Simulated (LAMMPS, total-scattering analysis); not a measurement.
# What would a diffractometer see in 83TiO2-13Na2O-4Cr2O3 (mol %) at 300 K?

The model: classical molecular dynamics (LAMMPS) with the Morse and Coulomb pair potential with partial charges (Pedone, Malavasi, Menziani, Cormack and Segre, J. Phys. Chem. B 110, 11780 (2006)); 899 atoms; 899 atoms placed at random at 3.56 g/cm^3, melted at 3500 K for 8 ps, cooled at 200 K/ps. Composition: Ti 26.8, Na 8.2, Cr 2.9, O 62.1 atom %. Production: 20 frames 0.4 ps apart at 300 K, zero pressure.

The totals are in Faber–Ziman form. Below 4 Å⁻¹ the partials are summed on the cell's own reciprocal vectors (from 0.26 Å⁻¹) and folded with a Gaussian of σ = 0.07 Å⁻¹; above it they are transforms of g(r) out to 12.0 Å, tapered over the last 40 %. X-rays take neutral-atom form factors, neutrons coherent lengths (Ti -3.37, Na 3.63, Cr 3.635, O 5.8037 fm). G(r) = 4πrρ₀[g(r) − 1] carries the resolution of a Lorch-windowed transform up to 22 Å⁻¹. The patterns are simulated, not measured. The potential has fixed partial charges and no three-body term, so angles and changes of cation coordination with composition are its weak points, and some glasses come out too dense.

Predict the density, the maxima of S(Q) and G(r), and the first shells.

Density 2.808 g/cm³, ρ₀ = 0.0646 Å⁻³. Mean square displacements over the run: Ti 0.07, Na 0.54, Cr 0.08, O 0.11 Å²; the sample is rigid on the time of the run.

Maxima of S(Q), Q in Å⁻¹ (height): X-ray: 1.67 (1.26), 4.10 (1.54), 5.92 (0.97), 7.65 (1.24), 11.33 (1.13), 14.72 (1.07); neutron: 2.55 (5.96), 5.05 (1.50), 6.79 (1.27), 9.42 (1.34), 13.31 (1.13), 16.52 (1.11).

| Q (Å⁻¹) | X-ray | neutron |
| --- | --- | --- |
| 0.60 | -0.02 | -1.16 |
| 0.90 | -0.03 | -1.36 |
| 1.20 | 0.27 | -1.38 |
| 1.50 | 0.90 | -1.31 |
| 1.80 | 1.13 | -1.30 |
| 2.10 | 1.07 | -0.80 |
| 2.40 | 0.71 | 3.83 |
| 2.70 | 0.48 | 4.90 |
| 3.00 | 0.53 | 1.60 |
| 3.30 | 0.76 | 0.60 |
| 3.60 | 0.99 | 0.25 |
| 3.90 | 1.35 | 0.09 |
| 4.20 | 1.52 | 0.16 |
| 4.50 | 1.38 | 0.51 |
| 4.80 | 1.06 | 1.23 |
| 5.10 | 0.80 | 1.49 |
| 5.40 | 0.84 | 1.19 |
| 5.70 | 0.93 | 1.02 |
| 6.00 | 0.96 | 1.02 |
| 6.30 | 0.86 | 1.05 |
| 6.60 | 0.80 | 1.22 |
| 6.90 | 0.88 | 1.26 |
| 7.20 | 1.09 | 1.12 |
| 7.50 | 1.23 | 0.90 |
| 7.80 | 1.23 | 0.67 |
| 8.10 | 1.11 | 0.59 |
| 8.40 | 0.96 | 0.70 |
| 8.70 | 0.91 | 0.94 |
| 9.00 | 0.92 | 1.20 |
| 9.30 | 0.95 | 1.33 |
| 9.60 | 0.97 | 1.32 |
| 9.90 | 0.92 | 1.18 |
| 10.20 | 0.92 | 1.00 |
| 10.50 | 0.98 | 0.88 |
| 10.80 | 1.06 | 0.84 |
| 11.10 | 1.11 | 0.86 |
| 11.40 | 1.13 | 0.90 |
| 11.70 | 1.07 | 0.93 |
| 12.00 | 0.98 | 0.97 |
| 12.30 | 0.95 | 1.00 |
| 12.60 | 0.95 | 1.05 |
| 12.90 | 0.95 | 1.10 |
| 13.20 | 0.96 | 1.13 |
| 13.50 | 0.96 | 1.12 |
| 13.80 | 0.98 | 1.06 |

Maxima of G(r), r in Å (Å⁻²): X-ray: 1.81 (3.42), 3.48 (2.26), 4.50 (0.58), 8.71 (0.20); neutron: 2.86 (8.15), 5.36 (3.07), 7.89 (1.54), 10.53 (0.83).

```
 pair  first peak (Å)  g there  first minimum (Å)  g there                    neighbours  X-ray weight (f = Z)  neutron weight
 Ti–O            1.79     17.3               2.52     0.05    4.3 O per Ti, 1.8 Ti per O                  0.38           -0.68
 Cr–O            1.95     10.6               2.84     0.12    5.1 O per Cr, 0.2 Cr per O                  0.04            0.08
 Na–O            2.38      2.7               3.56     0.79    7.3 O per Na, 1.0 Na per O                  0.06            0.22
Cr–Cr            2.80      3.5               3.96     0.27                           0.6                  0.00            0.00
  O–O            2.86      3.6               4.10     0.65                          10.6                  0.16            1.35
Na–Na            3.02      2.0               4.46     0.76                           1.9                  0.01            0.01
Na–Cr            3.14      3.4               4.41     0.71  0.8 Cr per Na, 2.3 Na per Cr                  0.01            0.01
Ti–Cr            3.29      3.7               4.04     0.33  0.6 Cr per Ti, 5.9 Ti per Cr                  0.05           -0.02
Ti–Na            3.38      2.9               4.60     0.52  2.3 Na per Ti, 7.5 Ti per Na                  0.07           -0.06
Ti–Ti            3.51      4.5               3.90     0.31                           4.0                  0.22            0.08
```

O–Ti–O peak at 106°, O–Na–O peak at 58° and O–Cr–O peak at 98°. These counts come from 4 frames.

Unlike atoms are nearest: the pair functions peak at 1.79 Å (Ti–O) and 2.86 Å (O–O). The ratio of these peaks, 1.60 (±0.04), compares with 1.73 for a triangle, 1.63 for a tetrahedron and 1.41 for an octahedron, and Ti has 4.3 anions. The weights that differ most between the probes (X-ray, neutron): O–O 0.16 and 1.35, Ti–O 0.38 and -0.68 and Na–O 0.06 and 0.22. At 2.55 Å⁻¹ neutrons show a peak (5.96) where X-rays give 0.57: term by term, w(S − 1) with f = Z as a rough X-ray weight: Ti–O +2.10 against -1.17, O–O +2.95 against +0.35 and Ti–Ti +0.14 against +0.37 (neutron against X-ray).

Measured cost: 1.7 min on 1 thread of Arm Neoverse V1, shared host (LAMMPS, dynamics of 19610 steps in all, Na74Ti241Cr26O558, 899 atoms).

[Logs are printed without paths, hosts, clocks, repeated set-up lines and the standing remarks that a program may print on its own settings, such as how far it seeks lower states.]
